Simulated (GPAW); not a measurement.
# A GW run on CaS (Oldhamite) in GPAW, with inputs changed

Aim: change inputs of a GW run on CaS (Oldhamite) and see what moves.

Program: GPAW 26.7.0. Level of theory: LDA and many-body steps on it, plane waves. Results are calculated unless marked as measured.

The database entry behind the starting cell differs from later determinations by our own check (0.1 to 0.3 % short, probably kX units), so it need not match the best structure at ambient conditions.

### Step 1. Set-up

Symmetry: Fm-3m, No. 225, cubic system. Conventional cell: a = 5.686 Å, b = 5.686 Å, c = 5.686 Å, α = 90.00°, β = 90.00°, γ = 90.00°. Nearest to Ca lie 6 S at 2.84 Å. Nearest to S lie 6 Ca at 2.84 Å. Farther neighbours and most contacts between anions are not listed.

Structure file:

```xyz
2
Lattice="0.0000 2.8430 2.8430 2.8430 0.0000 2.8430 2.8430 2.8430 0.0000" Properties=species:S:1:pos:R:3 pbc="T T T"
Ca    0.0000    0.0000    0.0000
S     2.8430    2.8430    2.8430
```

The cell and positions come from the Crystallography Open Database and are kept as given unless a step says otherwise.

### Step 2. Base

This step: GPAW 26.7.0; G0W0 on LDA, plane waves, PAW.

Now the one-shot GW correction: screening in the RPA, then the self-energy of the levels asked for.

The input, run.py:

```python
import json
import numpy as np
from gpaw.mpi import world
from gpaw.response.g0w0 import G0W0

gw = G0W0('full.gpw',
    filename='gw',
    kpts=[0, 5],
    bands=(6, 10),
    ecut=125,
    nbands=145,
    integrate_gamma='WS',
    ppa=True)
gw.calculate()
res = {mode: {k: v for k, v in r.items() if k != 'sigma_eskwn'}
       for mode, r in gw.all_results.items()}

if world.rank == 0:
    with open('result.json', 'w') as f:
        json.dump(res, f, default=lambda x: x.tolist())
```

The run is started by

```sh
$ mpirun -n 4 gpaw python run.py
```

Numbers of over 12 decimals in the logs are rounded to 6 here.

What it wrote:

```text
Using integrator: PointIntegrator
FrequencyGridDescriptor(from 0.000+0.000j to 0.000+27.211j eV, 2 points)
Nonperiodic BCs:  [False False False]
Using integrator: PointIntegrator
FrequencyGridDescriptor(from 0.000+0.000j to 0.000+27.211j eV, 2 points)
Nonperiodic BCs:  [False False False]
  ___  _ _ _
 |   || | | |
 | | || | | |
 |__ ||_____|
 |___|

BZ k-points: Symmetries present (total): 48

  [... matrices ...]
64 k-points: 4 x 4 x 4 Monkhorst-Pack grid + [1/8,1/8,1/8]
8 k-points in the irreducible part of the Brillouin zone
       k-points in crystal coordinates                weights
   0:     0.00000000    0.00000000    0.00000000          1/64
   1:     0.25000000    0.25000000    0.00000000          6/64
   2:     0.25000000    0.25000000    0.25000000          8/64
   3:     0.50000000    0.25000000   -0.25000000          6/64
   4:     0.50000000    0.25000000    0.25000000         12/64
   5:     0.50000000    0.50000000    0.00000000          3/64
   6:     0.50000000    0.50000000    0.25000000         24/64
   7:     0.50000000    0.50000000    0.50000000          4/64

Distributing spins, k-points and bands (1 x 2 x 4) over 4 processes
Number of blocks: 1

Quasi particle states:
k-points (IBZ indices): [0, 5]
Band range: (6, 10)
  [... matrices ...]
Computational parameters:
Plane wave cut-off: 125 eV
Number of bands: 145
Coulomb cutoff: None
Broadening: 0.1 eV

fxc modes: GW
Kernel: RPA
Using Godby-Needs plasmon-pole approximation:
  Fitting energy: i*E0, E0 = 1.000 Hartree
Summing all q:

Calculating screened Coulomb potential
No Coulomb truncation
FrequencyGridDescriptor(from 0.000+0.000j to 0.000+27.211j eV, 2 points)
Removing empty qpoint cache files...

Calculating chi0 body with:
    Ground state adapter containing:
    Number of spins: 1
    Number of kpoints: 64
    Number of irreducible kpoints: 8
    Number of completely occupied states: 8
    Number of partially occupied states: 8
    Occupied states memory: 0.9765625 M / cpu

    Linear response parametrization:
    q_c: [0.0, 0.0, 0.0]
    Number of frequency points: 2
    Planewave cutoff: 125.0
    Number of bands: 145
    Number of planewaves: 137
    Broadening (eta): 1e-06
    comm.size: 4
    kncomm.size: 4
    blockcomm.size: 1

    Memory estimate of potentially large arrays:
        chi0_wGG: 0.572784 M / cpu
Integrating chi0 body.

Symmetries of q_c:
    Direct symmetries (Uq -> q): 48
    Indirect symmetries (TUq -> q): 0
In total 48 allowed symmetries.

  [... matrices ...]
8 groups of equivalent kpoints. 87.5% reduction.

Integral kind: response function
Integrating chi0 head and wings.

Symmetries of q_c:
    Direct symmetries (Uq -> q): 48
    Indirect symmetries (TUq -> q): 0
In total 48 allowed symmetries.

  [... matrices ...]
8 groups of equivalent kpoints. 87.5% reduction.

Integral kind: response function wings

Calculating chi0 body with:
    Ground state adapter containing:
    Number of spins: 1
    Number of kpoints: 64
    Number of irreducible kpoints: 8
    Number of completely occupied states: 8
    Number of partially occupied states: 8
    Occupied states memory: 0.9765625 M / cpu

    Linear response parametrization:
[... the further q-points ...]

Results:
f:      Occupation numbers
eps:     KS-eigenvalues [eV]
vxc:     KS vxc [eV]
exx:     Exact exchange [eV]
sigma:   Self-energies [eV]
dsigma:  Self-energy derivatives
Z:       Renormalization factors
qp:      QP-energies [eV]

k-point 0 (0): (0.000, 0.000, 0.000)                GW
band       f     eps     vxc     exx   sigma  dsigma       Z      qp
                                                                   GW
   6   1.000   4.006 -15.356 -18.073   1.715  -0.273   0.785   3.219
   7   1.000   4.006 -15.356 -18.073   1.715  -0.273   0.785   3.219
   8   0.000   7.909 -11.714  -6.876  -4.028  -0.221   0.819   8.572
   9   0.000   7.982 -13.344  -6.754  -4.467  -0.231   0.812   9.706

k-point 1 (5): (0.500, 0.500, 0.000)                GW
band       f     eps     vxc     exx   sigma  dsigma       Z      qp
                                                                   GW
   6   1.000   3.179 -14.695 -17.791   1.966  -0.277   0.783   2.296
   7   1.000   3.179 -14.695 -17.791   1.966  -0.277   0.783   2.295
   8   0.000   6.170 -11.115  -5.825  -3.858  -0.218   0.821   7.345
   9   0.000   9.458 -16.464  -8.969  -4.650  -0.238   0.808  11.756
```

Wall time 20 s (4 MPI ranks of Arm Neoverse V2, shared host); peak memory 1 GiB.

Numbers from this step:

| Item | Value |
| --- | --- |
| G0W0 gap on the points computed | 4.126 eV |
| least direct G0W0 gap on the computed points | 5.050 eV |
| Z at the valence top | 0.7854 |
| Z at the conduction bottom | 0.8208 |
| starting gap on the mesh | 2.164 eV |
| k of the valence top | 0, 0, 0 |
| k of the conduction bottom | 0.5, 0.5, 0 |

The gap on the mesh goes from 2.16 eV to 4.13 eV, a correction of +1.96 eV.

### Step 3. Treatment of q = 0

Changes to run.py since step 2:

```diff
@@ -11,3 +11,3 @@
     nbands=145,
-    integrate_gamma='WS',
+    integrate_gamma='1BZ',
     ppa=True)
```

The run is started by

```sh
$ mpirun -n 4 gpaw python run.py
```

What it wrote:

```text
Using integrator: PointIntegrator
FrequencyGridDescriptor(from 0.000+0.000j to 0.000+27.211j eV, 2 points)
Nonperiodic BCs:  [False False False]
Using integrator: PointIntegrator
FrequencyGridDescriptor(from 0.000+0.000j to 0.000+27.211j eV, 2 points)
Nonperiodic BCs:  [False False False]
  ___  _ _ _
 |   || | | |
 | | || | | |
 |__ ||_____|
 |___|

BZ k-points: Symmetries present (total): 48

  [... matrices ...]
64 k-points: 4 x 4 x 4 Monkhorst-Pack grid + [1/8,1/8,1/8]
8 k-points in the irreducible part of the Brillouin zone
       k-points in crystal coordinates                weights
   0:     0.00000000    0.00000000    0.00000000          1/64
   1:     0.25000000    0.25000000    0.00000000          6/64
   2:     0.25000000    0.25000000    0.25000000          8/64
[...]
6:     0.50000000    0.50000000    0.25000000         24/64
   7:     0.50000000    0.50000000    0.50000000          4/64

Distributing spins, k-points and bands (1 x 2 x 4) over 4 processes
Number of blocks: 1

Quasi particle states:
k-points (IBZ indices): [0, 5]
Band range: (6, 10)
  [... matrices ...]
Computational parameters:
Plane wave cut-off: 125 eV
Number of bands: 145
Coulomb cutoff: None
Broadening: 0.1 eV

fxc modes: GW
Kernel: RPA
Using Godby-Needs plasmon-pole approximation:
  Fitting energy: i*E0, E0 = 1.000 Hartree
Summing all q:

Calculating screened Coulomb potential
No Coulomb truncation
FrequencyGridDescriptor(from 0.000+0.000j to 0.000+27.211j eV, 2 points)
Removing empty qpoint cache files...

Calculating chi0 body with:
    Ground state adapter containing:
    Number of spins: 1
    Number of kpoints: 64
    Number of irreducible kpoints: 8
    Number of completely occupied states: 8
    Number of partially occupied states: 8
[...]
Number of frequency points: 2
    Planewave cutoff: 125.0
    Number of bands: 145
    Number of planewaves: 137
    Broadening (eta): 1e-06
    comm.size: 4
    kncomm.size: 4
    blockcomm.size: 1

    Memory estimate of potentially large arrays:
        chi0_wGG: 0.572784 M / cpu
Integrating chi0 body.

Symmetries of q_c:
    Direct symmetries (Uq -> q): 48
    Indirect symmetries (TUq -> q): 0
In total 48 allowed symmetries.

  [... matrices ...]
8 groups of equivalent kpoints. 87.5% reduction.

Integral kind: response function
Integrating chi0 head and wings.

Symmetries of q_c:
    Direct symmetries (Uq -> q): 48
    Indirect symmetries (TUq -> q): 0
In total 48 allowed symmetries.

  [... matrices ...]
8 groups of equivalent kpoints. 87.5% reduction.

Integral kind: response function wings

Calculating chi0 body with:
    Ground state adapter containing:
    Number of spins: 1
    Number of kpoints: 64
    Number of irreducible kpoints: 8
    Number of completely occupied states: 8
    Number of partially occupied states: 8
    Occupied states memory: 0.9765625 M / cpu

    Linear response parametrization:
[... the further q-points ...]

Results:
f:      Occupation numbers
eps:     KS-eigenvalues [eV]
vxc:     KS vxc [eV]
exx:     Exact exchange [eV]
sigma:   Self-energies [eV]
dsigma:  Self-energy derivatives
Z:       Renormalization factors
qp:      QP-energies [eV]

k-point 0 (0): (0.000, 0.000, 0.000)                GW
band       f     eps     vxc     exx   sigma  dsigma       Z      qp
                                                                   GW
   6   1.000   4.006 -15.356 -18.073   1.687  -0.272   0.786   3.196
   7   1.000   4.006 -15.356 -18.073   1.687  -0.272   0.786   3.196
   8   0.000   7.909 -11.714  -6.876  -4.016  -0.219   0.820   8.582
[...]
k-point 1 (5): (0.500, 0.500, 0.000)                GW
band       f     eps     vxc     exx   sigma  dsigma       Z      qp
                                                                   GW
[...]
8   0.000   6.170 -11.115  -5.825  -3.837  -0.217   0.822   7.364
   9   0.000   9.458 -16.464  -8.969  -4.623  -0.237   0.809  11.781
```

It took 2.5 min on 4 MPI ranks; peak memory 1.1 GiB.

This step gave:

| Quantity | Value |
| --- | --- |
| G0W0 gap on the points computed | 4.169 eV |
| least direct G0W0 gap on the computed points | 5.098 eV |
| Z at the valence top | 0.7861 |
| Z at the conduction bottom | 0.8218 |
| starting gap on the mesh | 2.164 eV |
| k of the valence top | 0, 0, 0 |
| k of the conduction bottom | 0.5, 0.5, 0 |

Against G0W0 in GPAW (4×4×4 mesh, 145 bands, screening to 125 eV, Godby-Needs plasmon pole), the gap moves by +0.042 eV.

### Step 4. Fewer bands

Changes to run.py since step 3:

```diff
@@ -10,4 +10,4 @@
     ecut=125,
-    nbands=145,
-    integrate_gamma='1BZ',
+    nbands=12,
+    integrate_gamma='WS',
     ppa=True)
```

The run is started by

```sh
$ mpirun -n 4 gpaw python run.py
```

What it wrote:

```text
Using integrator: PointIntegrator
FrequencyGridDescriptor(from 0.000+0.000j to 0.000+27.211j eV, 2 points)
Nonperiodic BCs:  [False False False]
Using integrator: PointIntegrator
FrequencyGridDescriptor(from 0.000+0.000j to 0.000+27.211j eV, 2 points)
Nonperiodic BCs:  [False False False]
  ___  _ _ _
 |   || | | |
 | | || | | |
 |__ ||_____|
 |___|

BZ k-points: Symmetries present (total): 48

  [... matrices ...]
64 k-points: 4 x 4 x 4 Monkhorst-Pack grid + [1/8,1/8,1/8]
8 k-points in the irreducible part of the Brillouin zone
       k-points in crystal coordinates                weights
   0:     0.00000000    0.00000000    0.00000000          1/64
   1:     0.25000000    0.25000000    0.00000000          6/64
   2:     0.25000000    0.25000000    0.25000000          8/64
[...]
6:     0.50000000    0.50000000    0.25000000         24/64
   7:     0.50000000    0.50000000    0.50000000          4/64

Distributing spins, k-points and bands (1 x 2 x 4) over 4 processes
Number of blocks: 1

Quasi particle states:
k-points (IBZ indices): [0, 5]
Band range: (6, 10)
  [... matrices ...]
Computational parameters:
Plane wave cut-off: 125 eV
Number of bands: 12
Coulomb cutoff: None
Broadening: 0.1 eV

fxc modes: GW
Kernel: RPA
Using Godby-Needs plasmon-pole approximation:
  Fitting energy: i*E0, E0 = 1.000 Hartree
Summing all q:

Calculating screened Coulomb potential
No Coulomb truncation
FrequencyGridDescriptor(from 0.000+0.000j to 0.000+27.211j eV, 2 points)
Removing empty qpoint cache files...

Calculating chi0 body with:
    Ground state adapter containing:
    Number of spins: 1
    Number of kpoints: 64
    Number of irreducible kpoints: 8
    Number of completely occupied states: 8
    Number of partially occupied states: 8
[...]
Number of frequency points: 2
    Planewave cutoff: 125.0
    Number of bands: 12
    Number of planewaves: 137
    Broadening (eta): 1e-06
    comm.size: 4
    kncomm.size: 4
    blockcomm.size: 1

    Memory estimate of potentially large arrays:
        chi0_wGG: 0.572784 M / cpu
Integrating chi0 body.

Symmetries of q_c:
    Direct symmetries (Uq -> q): 48
    Indirect symmetries (TUq -> q): 0
In total 48 allowed symmetries.

  [... matrices ...]
8 groups of equivalent kpoints. 87.5% reduction.

Integral kind: response function
Integrating chi0 head and wings.

Symmetries of q_c:
    Direct symmetries (Uq -> q): 48
    Indirect symmetries (TUq -> q): 0
In total 48 allowed symmetries.

  [... matrices ...]
8 groups of equivalent kpoints. 87.5% reduction.

Integral kind: response function wings

Calculating chi0 body with:
    Ground state adapter containing:
    Number of spins: 1
    Number of kpoints: 64
    Number of irreducible kpoints: 8
    Number of completely occupied states: 8
    Number of partially occupied states: 8
    Occupied states memory: 0.9765625 M / cpu

    Linear response parametrization:
[... the further q-points ...]

Results:
f:      Occupation numbers
eps:     KS-eigenvalues [eV]
vxc:     KS vxc [eV]
exx:     Exact exchange [eV]
sigma:   Self-energies [eV]
dsigma:  Self-energy derivatives
Z:       Renormalization factors
qp:      QP-energies [eV]

k-point 0 (0): (0.000, 0.000, 0.000)                GW
band       f     eps     vxc     exx   sigma  dsigma       Z      qp
                                                                   GW
   6   1.000   4.006 -15.356 -18.073   2.927  -0.215   0.823   4.178
   7   1.000   4.006 -15.356 -18.073   2.935  -0.214   0.823   4.185
   8   0.000   7.909 -11.714  -6.876  -1.146  -0.126   0.888  11.188
[...]
k-point 1 (5): (0.500, 0.500, 0.000)                GW
band       f     eps     vxc     exx   sigma  dsigma       Z      qp
                                                                   GW
[...]
8   0.000   6.170 -11.115  -5.825  -2.008  -0.201   0.833   8.904
   9   0.000   9.458 -16.464  -8.969  -1.994  -0.206   0.829  14.019
```

The job ended after 5.5 s (4 MPI ranks; peak memory 0.91 GiB; 22 s of CPU time).

Numbers from this step:

```yaml
g0w0_gap_on_the_points_computed: 4.718 eV
least_direct_g0w0_gap_on_the_computed_points: 5.787 eV
z_at_the_valence_top: 0.8234
z_at_the_conduction_bottom: 0.8330
starting_gap_on_the_mesh: 2.164 eV
k_of_the_valence_top: 0, 0, 0
k_of_the_conduction_bottom: 0.5, 0.5, 0
```

### Step 5. Fit frequency of the plasmon pole

Changes to run.py since step 4:

```diff
@@ -10,5 +10,6 @@
     ecut=125,
-    nbands=12,
+    nbands=145,
     integrate_gamma='WS',
-    ppa=True)
+    ppa=True,
+    E0=50.0)
 gw.calculate()
```

The run is started by

```sh
$ mpirun -n 4 gpaw python run.py
```

What it wrote:

```text
Using integrator: PointIntegrator
FrequencyGridDescriptor(from 0.000+0.000j to 0.000+50.000j eV, 2 points)
Nonperiodic BCs:  [False False False]
Using integrator: PointIntegrator
FrequencyGridDescriptor(from 0.000+0.000j to 0.000+50.000j eV, 2 points)
Nonperiodic BCs:  [False False False]
  ___  _ _ _
 |   || | | |
 | | || | | |
 |__ ||_____|
 |___|

BZ k-points: Symmetries present (total): 48

  [... matrices ...]
64 k-points: 4 x 4 x 4 Monkhorst-Pack grid + [1/8,1/8,1/8]
8 k-points in the irreducible part of the Brillouin zone
[...]
GW
   6   1.000   4.006 -15.356 -18.073   1.592  -0.249   0.801   3.105
   7   1.000   4.006 -15.356 -18.073   1.592  -0.249   0.801   3.105
   8   0.000   7.909 -11.714  -6.876  -4.100  -0.206   0.829   8.520
[...]
k-point 1 (5): (0.500, 0.500, 0.000)                GW
band       f     eps     vxc     exx   sigma  dsigma       Z      qp
                                                                   GW
[...]
8   0.000   6.170 -11.115  -5.825  -3.948  -0.204   0.831   7.285
   9   0.000   9.458 -16.464  -8.969  -4.746  -0.225   0.816  11.702
```

The job ended after 28 s (4 MPI ranks; peak memory 1 GiB).

Numbers from this step:

* G0W0 gap on the points computed: 4.180 eV
* least direct G0W0 gap on the computed points: 5.111 eV
* starting gap on the mesh: 2.164 eV
* k of the valence top: 0, 0, 0
* k of the conduction bottom: 0.5, 0.5, 0

Against G0W0 in GPAW (4×4×4 mesh, 145 bands, screening to 125 eV, Godby-Needs plasmon pole), the gap moves by +0.054 eV.

(Part 1 of 2 ends here.)

[Paths, hosts, dates, memory and timing lines, banners, echoed tables and standing remarks are left out of the program output.]

[Logs are printed without paths, hosts, clocks, repeated set-up lines and the standing remarks that a program may print on its own settings, such as how far it seeks lower states.]

[Runs of the session that timed out or met a known fault of the program may be left out.]

[Hosts, paths, dates, database ids (printed as entryN), source tags and the programs' standing remarks are cut or masked in the printed files.]
